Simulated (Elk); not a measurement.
# CaF2 (Fluorite): what the settings do to the optical spectrum, part 2 of 2

Aim: to see which settings the spectrum of CaF2 (Fluorite) depends on, and what each costs.

Elk 11.2.3 (patched build); DFT, PBE, all-electron APW+lo, Dirac cores, scalar-relativistic bands, independent-particle optical response without local fields.

So far. Step 10 (Scissors of 3 eV): ε∞ goes from 2.22 to 2.01, at about the same cost with the bands' step included (this step alone took 0.93 s, against 0.93 s).

## (11) RPA with local fields

Local fields let the induced charge screen the field inside the cell, which as a rule lowers ε, most along directions where the density is uneven.

This step: DFT, PBE, all-electron APW+lo, Dirac cores, scalar-relativistic bands, RPA, optical limit (Elk 11.2.3 (patched build)).

Input file elk.in:

```
tasks
  320

fxctype
  1

gmaxrf
  2.0

optcomp
  1 1

xctype
  20

nempty
  9

lorbcnd
  .true.

rgkmax
  7.0

swidth
  0.0055124

wplot
  400 100 0
  0.0 0.51449

sppath
  './'

avec
  0.000000000000 5.160842046353 5.160842046353
  5.160842046353 0.000000000000 5.160842046353
  5.160842046353 5.160842046353 0.000000000000

atoms
  2
  'Ca.in'
  1
  0.000000000000 0.000000000000 0.000000000000   0.000 0.000 0.000
  'F.in'
  2
  0.750000000000 0.750000000000 0.750000000000   0.000 0.000 0.000
  0.250000000000 0.250000000000 0.250000000000   0.000 0.000 0.000

ngridk
  9 9 9
```

On the command line:

```sh
OMP_NUM_THREADS=4 elk
```

What it wrote:

```text
┌─────────────────────────────────┐
│ Elk code version 11.2.3 started │
└─────────────────────────────────┘

Info(readinput): the functional depends on the density's gradient
 muffin-tin radial points multiplied by    2.00000
 (not where nrmtscf is given)

┌────────────────────┐
│ Current task : 320 │
└────────────────────┘

Info(tddftlr):
 Dielectric tensor written to EPSILON_TDDFT_ij.OUT
 Inverse written to EPSINV_TDDFT_ij.OUT
 Macroscopic part written to EPSM_TDDFT_ij.OUT
 for components
  i = 1, j = 1

 Faraday angle parameters Δδ and Δβ written to FARADAY.OUT
 MOKE Kerr angle written to KERR_TDDFT.OUT
 Magnetic linear dichroism (MLD) spectrum written to MLD.OUT

 Note that the q-vector is zero and therefore the head of the
 tensor is a 3 × 3 matrix and the wings are 3 × ngrf matrices

┌──────────────────┐
│ Elk code stopped │
└──────────────────┘
```

The job ended after 76 s (4 threads of Arm Neoverse V2, shared host; peak memory 0.06 GiB).

This step gave:

- electronic dielectric constant ε∞, mean over x, y and z (by symmetry where fewer were run): 2.124

The runs together. Im ε against photon energy; read off at these points:

| photon energy (eV) | base run | RPA with local fields |
| --- | --- | --- |
| 0.00 | 0 | - |
| 0.50 | 0.00106 | 9.9e-4 |
| 1.00 | 0.00214 | 0.00200 |
| 1.50 | 0.00328 | 0.00307 |
| 2.00 | 0.00450 | 0.00422 |
| 2.50 | 0.00585 | 0.00548 |
| 3.00 | 0.00738 | 0.00691 |
| 3.50 | 0.00915 | 0.00858 |
| 4.00 | 0.0113 | 0.0106 |
| 4.50 | 0.0138 | 0.0130 |
| 5.00 | 0.0171 | 0.0161 |
| 5.50 | 0.0215 | 0.0202 |
| 6.00 | 0.0277 | 0.0261 |
| 6.50 | 0.0372 | 0.0352 |
| 7.00 | 0.0553 | 0.0525 |
| 7.50 | 0.127 | 0.122 |
| 8.00 | 0.498 | 0.489 |
| 8.50 | 0.515 | 0.497 |
| 9.00 | 0.660 | 0.633 |
| 9.50 | 1.04 | 0.940 |
| 10.00 | 2.54 | 2.13 |
| 10.50 | 4.06 | 3.70 |
| 10.68 | 4.61 | 4.41 |
| 10.71 | 4.59 | 4.43 |
| 11.00 | 4.17 | 4.21 |
| 11.50 | 2.69 | 2.71 |
| 12.00 | 2.31 | 2.23 |
| 12.50 | 2.20 | 2.08 |
| 13.00 | 1.55 | 1.55 |
| 13.50 | 0.922 | 0.934 |

ε∞ goes from 2.22 to 2.12, at 9.6 times the base run's time with the bands' step included (this step alone took 76 s, against 0.93 s).

## (12) RPA with local fields with scissors of 0.5 eV

The induced potential is part of this response.

elk.in: that of step 11 with these lines changed.

```diff
@@ -31,2 +31,5 @@
 
+scissor
+  0.018375
+
 sppath
```

On the command line:

```sh
OMP_NUM_THREADS=4 elk
```

What it wrote:

```text
┌─────────────────────────────────┐
│ Elk code version 11.2.3 started │
└─────────────────────────────────┘

Info(readinput): the functional depends on the density's gradient
 muffin-tin radial points multiplied by    2.00000
 (not where nrmtscf is given)

┌────────────────────┐
│ Current task : 320 │
└────────────────────┘

Info(tddftlr):
 Dielectric tensor written to EPSILON_TDDFT_ij.OUT
 Inverse written to EPSINV_TDDFT_ij.OUT
 Macroscopic part written to EPSM_TDDFT_ij.OUT
 for components
  i = 1, j = 1

 Faraday angle parameters Δδ and Δβ written to FARADAY.OUT
 MOKE Kerr angle written to KERR_TDDFT.OUT
 Magnetic linear dichroism (MLD) spectrum written to MLD.OUT

 Note that the q-vector is zero and therefore the head of the
 tensor is a 3 × 3 matrix and the wings are 3 × ngrf matrices

┌──────────────────┐
│ Elk code stopped │
└──────────────────┘
```

Wall time 75 s (4 threads); peak memory 0.06 GiB; 4.7 min of CPU time.

This step gave:

| Quantity | Value |
| --- | --- |
| electronic dielectric constant ε∞, mean over x, y and z (by symmetry where fewer were run) | 2.086 |

The runs together. Table of Im ε by photon energy; read off at these points:

| photon energy (eV) | base run | RPA with local fields with scissors of 0.5 eV |
| --- | --- | --- |
| 0.00 | 0 | - |
| 0.50 | 0.00106 | 8.7e-4 |
| 1.00 | 0.00214 | 0.00176 |
| 1.50 | 0.00328 | 0.00269 |
| 2.00 | 0.00450 | 0.00368 |
| 2.50 | 0.00585 | 0.00476 |
| 3.00 | 0.00738 | 0.00598 |
| 3.50 | 0.00915 | 0.00736 |
| 4.00 | 0.0113 | 0.00899 |
| 4.50 | 0.0138 | 0.0109 |
| 5.00 | 0.0171 | 0.0133 |
| 5.50 | 0.0215 | 0.0164 |
| 6.00 | 0.0277 | 0.0205 |
| 6.50 | 0.0372 | 0.0263 |
| 7.00 | 0.0553 | 0.0354 |
| 7.50 | 0.127 | 0.0527 |
| 8.00 | 0.498 | 0.123 |
| 8.50 | 0.515 | 0.491 |
| 9.00 | 0.660 | 0.498 |
| 9.50 | 1.04 | 0.634 |
| 10.00 | 2.54 | 0.941 |
| 10.50 | 4.06 | 2.13 |
| 10.68 | 4.61 | 2.99 |
| 11.00 | 4.17 | 3.70 |
| 11.20 | 3.53 | 4.43 |
| 11.50 | 2.69 | 4.22 |
| 12.00 | 2.31 | 2.71 |
| 12.50 | 2.20 | 2.23 |
| 13.00 | 1.55 | 2.08 |
| 13.50 | 0.922 | 1.55 |

ε∞ goes from 2.22 to 2.09, at 9.5 times the base run's time with the bands' step included (this step alone took 75 s, against 0.93 s). Kernel and scissors change together here, so their effects are mixed.

## (13) RPA with local fields with scissors of 1 eV

elk.in: that of step 12 with these lines changed.

```diff
@@ -32,3 +32,3 @@
 scissor
-  0.018375
+  0.036749
```

On the command line:

```sh
OMP_NUM_THREADS=4 elk
```

What it wrote:

```text
┌─────────────────────────────────┐
│ Elk code version 11.2.3 started │
└─────────────────────────────────┘

Info(readinput): the functional depends on the density's gradient
 muffin-tin radial points multiplied by    2.00000
 (not where nrmtscf is given)

┌────────────────────┐
│ Current task : 320 │
└────────────────────┘

Info(tddftlr):
 Dielectric tensor written to EPSILON_TDDFT_ij.OUT
 Inverse written to EPSINV_TDDFT_ij.OUT
 Macroscopic part written to EPSM_TDDFT_ij.OUT
 for components
  i = 1, j = 1

 Faraday angle parameters Δδ and Δβ written to FARADAY.OUT
 MOKE Kerr angle written to KERR_TDDFT.OUT
 Magnetic linear dichroism (MLD) spectrum written to MLD.OUT

 Note that the q-vector is zero and therefore the head of the
 tensor is a 3 × 3 matrix and the wings are 3 × ngrf matrices

┌──────────────────┐
│ Elk code stopped │
└──────────────────┘
```

The job ended after 74 s (4 threads; peak memory 0.06 GiB; 4.7 min of CPU time).

Numbers from this step:

* electronic dielectric constant ε∞, mean over x, y and z (by symmetry where fewer were run): 2.051

The runs together. The Im ε by photon energy; read off at these points:

| photon energy (eV) | base run | RPA with local fields with scissors of 1 eV |
| --- | --- | --- |
| 0.00 | 0 | - |
| 0.50 | 0.00106 | 7.7e-4 |
| 1.00 | 0.00214 | 0.00155 |
| 1.50 | 0.00328 | 0.00237 |
| 2.00 | 0.00450 | 0.00324 |
| 2.50 | 0.00585 | 0.00417 |
| 3.00 | 0.00738 | 0.00521 |
| 3.50 | 0.00915 | 0.00639 |
| 4.00 | 0.0113 | 0.00774 |
| 4.50 | 0.0138 | 0.00933 |
| 5.00 | 0.0171 | 0.0113 |
| 5.50 | 0.0215 | 0.0136 |
| 6.00 | 0.0277 | 0.0167 |
| 6.50 | 0.0372 | 0.0208 |
| 7.00 | 0.0553 | 0.0266 |
| 7.50 | 0.127 | 0.0356 |
| 8.00 | 0.498 | 0.0530 |
| 8.50 | 0.515 | 0.123 |
| 9.00 | 0.660 | 0.491 |
| 9.50 | 1.04 | 0.499 |
| 10.00 | 2.54 | 0.634 |
| 10.50 | 4.06 | 0.942 |
| 10.68 | 4.61 | 1.03 |
| 11.00 | 4.17 | 2.13 |
| 11.50 | 2.69 | 3.71 |
| 11.69 | 2.39 | 4.43 |
| 12.00 | 2.31 | 4.22 |
| 12.50 | 2.20 | 2.71 |
| 13.00 | 1.55 | 2.23 |
| 13.50 | 0.922 | 2.08 |

ε∞ goes from 2.22 to 2.05, at 9.4 times the base run's time with the bands' step included (this step alone took 74 s, against 0.93 s). Kernel and scissors change together here, so their effects are mixed.

## (14) Cost and result

Times include the step that made the bands; memory is that of the last step alone.

Times are for 4 threads of Arm Neoverse V2, shared host. Results by setting:

| no. | run | electronic dielectric constant ε∞, mean over x, y and z (by symmetry where fewer were run) | time | memory (GiB) |
| --- | --- | --- | --- | --- |
| 1 | independent particles | 2.217 | 8.7 s | 0.04 |
| 2 | scissors of 0.25 eV | 2.196 | 8.7 s | 0.04 |
| 3 | scissors of 0.5 eV | 2.176 | 8.7 s | 0.04 |
| 4 | scissors of 0.75 eV | 2.156 | 8.7 s | 0.04 |
| 5 | scissors of 1 eV | 2.137 | 8.7 s | 0.04 |
| 6 | scissors of 1.5 eV | 2.102 | 8.7 s | 0.04 |
| 7 | scissors of 2 eV | 2.068 | 8.7 s | 0.04 |
| 8 | scissors of 3 eV | 2.008 | 8.7 s | 0.04 |
| 9 | RPA with local fields | 2.124 | 84 s | 0.06 |
| 10 | RPA with local fields with scissors of 0.5 eV | 2.086 | 83 s | 0.06 |
| 11 | RPA with local fields with scissors of 1 eV | 2.051 | 82 s | 0.06 |

## (15) Outcome

```yaml
electronic_dielectric_constant_eps_infinity_mean_over_x_y_and_z_by_symmetry_where_fewer_were_run_independent_particles: 2.22
```

ε∞ moves most in “scissors of 3 eV” (-9 %), “RPA with local fields with scissors of 1 eV” (-7 %) and “scissors of 2 eV” (-7 %). It changes by under 1 % in “scissors of 0.25 eV”. On the mesh the gap is 7.36 eV and the least direct gap 7.59 eV, so on this mesh the band edges lie at different points. Across the runs of step 14 the electronic dielectric constant ε∞, mean over x, y and z (by symmetry where fewer were run) runs from 2.01 (scissors of 3 eV) to 2.22 (independent particles), while the wall time spans a factor of 9.6. In the base spectrum excitons and phonon-assisted transitions are missing, and so are local fields; PBE gaps are as a rule too small, which pulls the onset down and ε∞ up. In the base run the sum runs over mesh points 0.22 Å⁻¹ apart with no interpolation, so peaks are partly noise of the mesh and static values carry its error.

[Machine, clock and banner lines and Python warnings are left out of the logs.]

[Logs are printed without paths, hosts, clocks, repeated set-up lines and the standing remarks that a program may print on its own settings, such as how far it seeks lower states.]

[Hosts, paths, dates, database ids (printed as entryN), source tags and the programs' standing remarks are cut or masked in the printed files.]
